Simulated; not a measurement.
Computed results, one entry a study.

```cif
data_lain3
_symmetry_space_group_name_H-M 'Pm-3m'
_symmetry_Int_Tables_number 221
_cell_length_a 4.7676
_cell_length_b 4.7676
_cell_length_c 4.7676
_cell_angle_alpha 90.000
_cell_angle_beta 90.000
_cell_angle_gamma 90.000
_cell_volume 108.37
loop_
_atom_site_label
_atom_site_type_symbol
_atom_site_symmetry_multiplicity
_atom_site_Wyckoff_symbol
_atom_site_fract_x
_atom_site_fract_y
_atom_site_fract_z
_atom_site_occupancy
La1 La 1 a 0.00000 0.00000 0.00000 1
In1 In 3 c 0.50000 0.00000 0.50000 1
_calc_subject 'LaIn3 (Pm-3m) as a reference phase'
_calc_method 'plane-wave PAW DFT, r2SCAN; relaxation of a reference phase for chemical potentials; PAW set soft_1'
_calc_program 'unnamed code'
_calc_settings 'cutoff 500 eV, 8×8×8 k-mesh, smearing width 0.05 eV, PAW set soft 1'
_calc_cost '1 run, 14 s in all on 4 threads of Arm Neoverse V1, shared host (the runs of this entry)'
_calc_formation_energy_from_la_dhcp_and_in_body_centred_tetragonal '-0.592 eV/atom'
_calc_volume_per_atom_start_and_end '27.20 and 27.09 Å³'
_calc_cell_vectors_at_the_end_lengths '4.768, 4.768, 4.768 Å'
```

[Logs are printed without paths, hosts, clocks, repeated set-up lines and the standing remarks that a program may print on its own settings, such as how far it seeks lower states.]

[Hosts, paths, dates, database ids (printed as entryN), source tags and the programs' standing remarks are cut or masked in the printed files.]
